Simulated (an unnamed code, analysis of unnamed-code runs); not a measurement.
# V_O (F centre) in MgO (Fm-3m), charge +1, part 2 of 2

Aim: the structure, spin and electronic states of V_O (F centre) in MgO (Fm-3m) with charge +1. The model is a cell of 128 host atoms with 1 O taken out.

unnamed code; plane-wave PAW DFT, PBEsol; relaxation and single points of a defect supercell at fixed charge in a uniform background.

So far: The starting structure; Relaxation, PBEsol.

## (3) Single point

Level of this step: plane-wave PAW DFT, PBEsol; single point of a charged defect supercell on the structure relaxed with PBEsol (unnamed code).

This run also reports how far each state near the gap is spread, and the spin density at the nuclei.

qp1_M1.point/input.yaml reads:

```yaml
crystal:
  checkpoint: "../qp1_M1.relax_smeared.run"
  host: checkpoint
total_charge: 1
basis:
  ecutwfc: 420
  xc_grid: 2
hamiltonian:
  xc: pbesol
kpoints:
  mp_grid: { grid: [1, 1, 1] }
magnetization:
  spin_polarized: true
  initial_magnetization: 1
  spin_locking: { lock_magnetization: hard }
scf:
  occupations: { method: fermi_dirac, width: 0.01 }
  max_iter: 100
output:
  forces: true
  eigenvalues: true
  charged_corrections:
    epsilon: 3.25
    static_epsilon: 10.37
    defect_position: [0.375, 0.625, 0.375]
  eigenstates: { localisation: true }
  populations: true
  efg: {}
  band_densities: [{ bands: [v1, v1] }, { bands: [c1, c1] }]
  write_density: true
  write_potential: true
  volumetric_format: npy
checkpoint:
  read: "../qp1_M1.relax_smeared.run"
  write: "../qp1_M1.point.run"
  compress: false
  write_wavefunctions: false
  write_every: 100000
```

Launch:

```bash
dft run input.yaml --threads 4 --pin off --max-ram 18841MiB --backend cpu --events-out ev --progress --plain --runs-dir out
```

Numbers of over 12 decimals in the logs are rounded to 6 here.

The log of the run:

```text
[...]
Warning: at least one further symmetry operation maps every atom of the structure, as the run holds it, onto an atom to within 1.25e-5 (fractional), and is not used: to satisfy it, and what else the atoms miss by up to 2.00e-5, twice [...]
crystal.checkpoint: the structure is that of <dir>, a `relax` run, at its step 5: its result, under pbesol at a charge of 1 e; 127 atoms read, 0 with a starting moment; crystal.structure_sha256 for this input is
[...]
Crystal: 127 atoms, lattice volume = 1197.646 Å³
Basis set: ecut = 420 eV, 23409 PW (Γ), exchange–correlation on 160×160×160 points (8 copies of the dense FFT grid, shifted against one another)
Bands: 636, of which v1, the nominal top of the filled ones, is band 509 counted from 1 (508 counted from 0)
Symmetry: 1 space group operations
[...]
k-points: 1
[...]
Starting moments: Σ|m| = 1 μB on 127 of 127 sites; this step starts from the density that it was given
[...]
SCF iter   1: F=—  HF=-157900.666018 eV  |F-HF|=—  |Δ(HF+E_count)|=         —  Δρ=1.02e-6 (↑9.09e-7 ↓1.02e-6)  dr2=4.03e-8  dr2_m=4.84e-10  M=1.000 μB ∫|m|=1.046 μB  β_m=0.30  ethr=1.25e-11  ⟨swp⟩=3.0  Hψ=3102  notcnv=0
[...]
SCF iter   2: F=-157900.666018 eV  HF=-157900.666018 eV  |F-HF|=1.72e-9  |Δ(HF+E_count)|=   1.54e-9  Δρ=7.04e-7 (↑6.24e-7 ↓7.04e-7)  dr2=2.16e-8  dr2_m=3.21e-10  M=1.000 μB ∫|m|=1.046 μB  ethr=3.96e-12  ⟨swp⟩=6.0  Hψ=5537  notcnv=0
SCF 1 converged in 2 iterations: F = -157900.666018 eV  dr2 = 2.16e-8
[...]
SCF converged after 2 iterations
Magnetization: 1.0000 μB (509.0000 up, 508.0000 down)
Absolute magnetization: 1.0450 μB (∫|ρ↑−ρ↓|, with the PAW one-centre terms)
[...]
Per-site moments (μB) at R_I (Å): [(3.750061489533047e-5, 0.864526), (0.000256676, 0.867540), (0.000430994, 0.863843), [... 124 left out ...]
Free energy (F): -157900.666018 eV
[...]
Internal energy: -157900.666018 eV  (E = F + TS)
E sigma→0 (E₀):  -157900.666018 eV
Fermi energy:    10.415729 (↑ 11.276143, ↓ 9.506260) eV
[...]
--- Forces (eV/Å), atoms counted from 1 ---
  atom   1  Mg    -0.00033549    -0.00326480    -0.00044427
  atom   2  O     -0.00027842     0.00134803     0.00023527
  [... 41 atoms left out ...]
  atom  44  O      0.00343786    -0.00028025     0.00338378
  [... 5 atoms left out ...]
  atom  50  O      0.00231117     0.00252962     0.00008979
  [... 1 atom left out ...]
  atom  52  Mg     0.00023718    -0.00007997     0.00375265
  [... 5 atoms left out ...]
  atom  58  Mg     0.00087001     0.00458758    -0.00037469
  [... 1 atom left out ...]
  atom  60  Mg    -0.00348097    -0.00011108     0.00009606
  [... 14 atoms left out ...]
  atom  75  O      0.00247579    -0.00260909     0.00027144
  [... 5 atoms left out ...]
  atom  81  O      0.00231143     0.00005735    -0.00275811
  atom  82  Mg     0.00593447     0.00026683    -0.00000771
  [... 1 atom left out ...]
  atom  84  Mg     0.00029562    -0.00579873    -0.00022215
  [... 5 atoms left out ...]
  atom  90  Mg     0.00037681     0.00040124    -0.00556551
  [... 37 atoms left out ...]
  max |Σ_I F_I| component: 1.62e-4 eV/Å
--- PAW observables at the nuclei: V_zz in 10²¹ V/m², potentials from the cell's mean, atoms counted from 1 ---
  [... 86 lines on atoms farther from the defect left out ...]
  atom  44  O  V_zz =    +1.001163   η = 0.6864   by run symmetry: allowed
            electrostatic potential = -623.501292 V   contact ρ = 2141.608952 e/Å³   contact ρ_s (e/Å³): all electrons +0.174398, valence +0.193949
  [... 10 lines on atoms farther from the defect left out ...]
  atom  50  O  V_zz =    +1.001329   η = 0.6862   by run symmetry: allowed
[...]
atom  52  Mg V_zz =    +1.093948   η = 0.0002   by run symmetry: allowed
[...]
atom  58  Mg V_zz =    +1.094268   η = 0.0003   by run symmetry: allowed
[...]
atom  60  Mg V_zz =    +1.094582   η = 0.0004   by run symmetry: allowed
[...]
atom  75  O  V_zz =    +1.001076   η = 0.6874   by run symmetry: allowed
[...]
atom  81  O  V_zz =    +1.001027   η = 0.6880   by run symmetry: allowed
[...]
atom  82  Mg V_zz =    +1.093471   η = 0.0011   by run symmetry: allowed
[...]
atom  84  Mg V_zz =    +1.093157   η = 0.0010   by run symmetry: allowed
[...]
atom  90  Mg V_zz =    +1.094217   η = 0.0002   by run symmetry: allowed
[...]
--- Charged-cell corrections in eV (Makov–Payne, q = +1.000 e, ε = 3.250 of the electrons, 10.370 with the ions) ---
[...]
E_corr1          = +0.602516  (monopole, q²α_M/2εL)
  F Makov-Payne    = n/a  (the rows are of the electrons' constant alone; dft place-levels tells what screens the charge)
[...]
--- Band table (eV) ---
[...]
--- Löwdin populations: 127 sites ---
  site symbol       q [e]    m [muB]
     0     Mg      8.4688     0.0000
     1      O      7.3742     0.0003
  [... 41 atoms left out ...]
    43      O      7.3696     0.0174
  [... 5 atoms left out ...]
    49      O      7.3696     0.0174
  [... 1 atom left out ...]
    51     Mg      8.5422     0.0742
  [... 5 atoms left out ...]
    57     Mg      8.5421     0.0741
  [... 1 atom left out ...]
    59     Mg      8.5422     0.0742
  [... 14 atoms left out ...]
    74      O      7.3696     0.0174
  [... 5 atoms left out ...]
    80      O      7.3696     0.0174
    81     Mg      8.5421     0.0741
  [... 1 atom left out ...]
    83     Mg      8.5421     0.0741
  [... 5 atoms left out ...]
    89     Mg      8.5421     0.0741
  [... 37 atoms left out ...]
  spilling = 0.009668 (of n_electrons = 1017.000000)
--- Band densities, each state counted as filled ---
  window                                       electrons  max residual (eV)  cut levels
  bands: [v1, v1]                    1.000000 + 1.000000             8.9e-5           0
  bands: [c1, c1]                    1.000000 + 1.000000             3.8e-5           0
```

Elapsed: 42 s, on 4 threads of Arm Neoverse V2, shared host; peak memory 3.6 GiB.

States next to the filling edge at the first k-point, on the run's own zero (eigenstates.tsv). The participation number counts the atoms that a state is spread over, of 127; bands count from 0.

```csv
spin,band,energy (eV),occupation,participation,largest share on,share
down,502,7.626,1.00,32.9,O10,0.08
down,503,7.627,1.00,36.9,O36,0.08
down,504,7.627,1.00,36.9,O40,0.06
down,505,7.935,1.00,64.4,O103,0.02
down,506,7.935,1.00,64.7,O103,0.02
down,507,7.935,1.00,64.6,O103,0.02
down,508,11.067,0.00,15.9,Mg52,0.10
down,509,12.902,0.00,119.0,Mg52,0.02
down,510,14.580,0.00,36.2,Mg52,0.09
down,511,14.580,0.00,42.0,Mg60,0.07
down,512,14.580,0.00,42.1,Mg58,0.07
up,503,7.626,1.00,36.8,O36,0.08
up,504,7.626,1.00,36.8,O40,0.06
up,505,7.932,1.00,63.7,O103,0.02
up,506,7.932,1.00,64.1,O103,0.02
up,507,7.932,1.00,64.0,O103,0.02
up,508,9.765,1.00,14.0,Mg52,0.10
up,509,12.788,0.00,126.1,O103,0.01
up,510,14.225,0.00,19.7,Mg52,0.13
up,511,14.225,0.00,23.2,Mg60,0.08
up,512,14.225,0.00,21.6,Mg58,0.10
up,513,14.909,0.00,74.6,O55,0.04
```

Under PBEsol at the zone centre alone, the highest filled state is spin up, spread over 14 of 127 atoms, and the lowest empty one, 1.30 eV above it, is spin down, spread over 16 of 127 atoms.

Valence electrons by atom (Löwdin), nearest atoms first, with the excess over far atoms of the same element, which can also hold differences between inequivalent host sites (the log counts sites from 0):

```csv
atom,distance from the centre (Å),electrons,excess
Mg82,2.21,8.542,0.071
Mg52,2.21,8.542,0.071
Mg84,2.21,8.542,0.071
Mg58,2.21,8.542,0.071
Mg90,2.21,8.542,0.071
Mg60,2.21,8.542,0.071
O75,2.95,7.370,-0.005
O44,2.95,7.370,-0.005
```

The atoms' spheres hold 0.24 of the 1 μB, none over 0.02 μB.

Isotropic hyperfine couplings from the contact spin densities (Fermi contact term with core polarisation, no dipolar part), the largest:

```csv
atom,isotope,distance from the centre (Å),contact spin density (e/Å³),A (MHz)
O22,17O,2.95,0.174,-15.7
O20,17O,2.95,0.174,-15.7
O28,17O,2.95,0.174,-15.7
O46,17O,2.95,0.174,-15.7
O50,17O,2.95,0.174,-15.7
O53,17O,2.95,0.174,-15.7
O75,17O,2.95,0.174,-15.7
O44,17O,2.95,0.174,-15.7
O57,17O,2.95,0.174,-15.7
O59,17O,2.95,0.174,-15.7
```

Spin density in the ac plane at fractional y = 0.625, through the centre, with atoms of O within 0.45 Å of it.

Ten even steps from '0' (-0.001 e/Å³) to '9' (0.084 e/Å³), each cell a mean:
```
0000000000000000000000000000000000
0000000000000000000000000000000000
0000000000000000000000000000000000
0000000000000000000000000000000000
0000000000000000000000000000000000
0000000000000000000000000000000000
0000000000000000000000000000000000
0000000000000000000000000000000000
0001110000002100000000000000000000
0000251000003410000000000000000000
0000000000000000000000000000000000
0000000012221000000000000000000000
0000000124565421000000000000000000
0000000135788753100000000000000000
0001240024799986310141100000000000
0000021002579997520022000000000000
0000000000246776531000000000000000
0000000000012344321000000000000000
0000000000000011100000000000000000
0000000000012100000121000000000000
0000000000002410000142000000000000
0000000000001100000000100000000000
0000000000000000000000000000000000
0000000000000000000000000000000000
```
Columns run along a (11.9 Å), rows up along c (11.9 Å). Atoms in or near the plane, at fractional coordinates: O at (0.13, 0.13), O at (0.13, 0.38), O at (0.13, 0.62), O at (0.13, 0.87), O at (0.37, 0.13), O at (0.37, 0.62), O at (0.37, 0.88), O at (0.62, 0.13), O at (0.62, 0.38), O at (0.62, 0.62), O at (0.62, 0.88), O at (0.87, 0.13), O at (0.87, 0.38), O at (0.88, 0.62) and more.

Electrostatic potential energy in the ac plane at fractional y = 0.625, through the centre, with atoms of O within 0.45 Å of it. With pseudopotentials it is smooth inside the atoms' cores, unlike the true potential.

Ten even steps from '0' (-37 eV) to '9' (11 eV), each cell a mean:
```
9999999999999999999999999999999999
9975699999955799999746999999557999
9961028999830059999610289998300599
9995115999983028999951159999830289
9999878999999889999999789999998899
9999999999999999999999999999999999
9999999999999999999999999999999999
9985699999965899999746999999557999
9961027999830159999610289998300599
9995115999972028999951159999830289
9999878999999779999998789999998899
9999999999999999999999999999999999
9999999999999999999999999999999999
9974589999999999999746999999557999
9971027999999999999600389998300599
9996115999999999999951169999830289
9999978999999999999998799999998899
9999999999999999999999999999999999
9999999999999999999999999999999999
9974699999854799999645899999557999
9961028999930059999600289998300599
9995115999983138999951169999830389
9999978999999889999999899999998899
9999999999999999999999999999999999
```
Columns run along a (11.9 Å; values clipped at the 3rd and 97th percentile), rows up along c (11.9 Å). Atoms in or near the plane, at fractional coordinates: O at (0.13, 0.13), O at (0.13, 0.38), O at (0.13, 0.62), O at (0.13, 0.87), O at (0.37, 0.13), O at (0.37, 0.62), O at (0.37, 0.88), O at (0.62, 0.13), O at (0.62, 0.38), O at (0.62, 0.62), O at (0.62, 0.88), O at (0.87, 0.13), O at (0.87, 0.38), O at (0.88, 0.62) and more.

Valence density in the ac plane at fractional y = 0.625, through the centre, with atoms of O within 0.45 Å of it. It is the smooth field of the valence electrons, not physical close to the nuclei.

Ten even steps from '0' (0.1 e/Å³) to '9' (6.5 e/Å³), each cell a mean:
```
0000000000000000000000000000000000
0013210000123100000132100001231000
0027951000149830000279510001498300
0003762000015741000037620000157410
0000111000000110000001110000001100
0000000000000000000000000000000000
0000000000000000000000000000000000
0013210000123100000132100001231000
0026951000149730000279510001498300
0003773000015851000037620000157510
0000111000000110000001110000001100
0000000000000000000000000000000000
0000000000000000000000000000000000
0013210000000000000232000001231000
0026961000000000000279510001498300
0002773000000000000037620000157410
0000111000000000000001110000001100
0000000000000000000000000000000000
0000000000000000000000000000000000
0013210000123200000232100001231000
0027951000149830000279510001498300
0003762000014741000037620000157410
0000111000000110000000110000001100
0000000000000000000000000000000000
```
Columns run along a (11.9 Å), rows up along c (11.9 Å). Atoms in or near the plane, at fractional coordinates: O at (0.13, 0.13), O at (0.13, 0.38), O at (0.13, 0.62), O at (0.13, 0.87), O at (0.37, 0.13), O at (0.37, 0.62), O at (0.37, 0.88), O at (0.62, 0.13), O at (0.62, 0.38), O at (0.62, 0.62), O at (0.62, 0.88), O at (0.87, 0.13), O at (0.87, 0.38), O at (0.88, 0.62) and more.

From the caveats of place-levels on the PBEsol run of this state at the zone centre alone, each cut to its opening words:

- charge +1 (1 μB): its only k-point is the zone centre, where a defect's energies can be off by tenths of an eV or more
- charge +1 (1 μB): flagged: stability check not made

## (4) Summary of results

```
charge                                                                 : +1
total moment                                                           : 1.00 μB, locked in the input
energy gained in the first finished relaxation of this state as set up : 2.88 eV, from the randomly displaced start
largest displacement from the ideal sites                              : 0.11 Å
atoms nearest to the centre                                            : Mg 2.21, Mg 2.21, Mg 2.21, Mg 2.21, Mg 2.21, Mg 2.21 Å
highest filled state at the first k-point                              : spin up, spread over 14 of 127 atoms
lowest empty state at the first k-point                                : 1.30 eV above it, spin down, spread over 16 of 127 atoms
largest contact hyperfine coupling                                     : -15.7 MHz (17O, O22)
```

In words: At charge +1 the cell relaxes by 2.88 eV from its start (a figure that depends in part on that start) in its first finished relaxation; after the last one (PBEsol) atoms stand up to 0.11 Å from the ideal sites; at the first k-point the highest filled state is spread over 14 of 127 atoms and the lowest empty one lies 1.30 eV above it. place-levels (PBEsol) holds charge +1 at 1 μB. The energy fell by 2.881 eV from the randomly displaced start; against the sites as typed, Mg84 ends farthest off, by 0.11 Å. Against a neutral run at the same places, place-levels reads the difference in charge as narrow (1.34 Å where it is widest against the cell, wide from 1.69 Å); the carrier so read can be that of either run. Limits: sampling at the zone centre alone can move energies of charged and open-shell states by tenths of an eV or more in cells of this size; PBEsol makes the gap too small and tends to spread out bound carriers.

[Logs are printed without paths, hosts, clocks, repeated set-up lines and the standing remarks that a program may print on its own settings, such as how far it seeks lower states.]

[Hosts, paths, dates, database ids (printed as entryN), source tags and the programs' standing remarks are cut or masked in the printed files.]

[A defect's name tells the site on which it was built; relaxed atoms can leave that site.]

[For some hosts the program warned that the k-mesh of the response run may be too coarse for force constants and the static dielectric constant; such warnings are not shown here.]
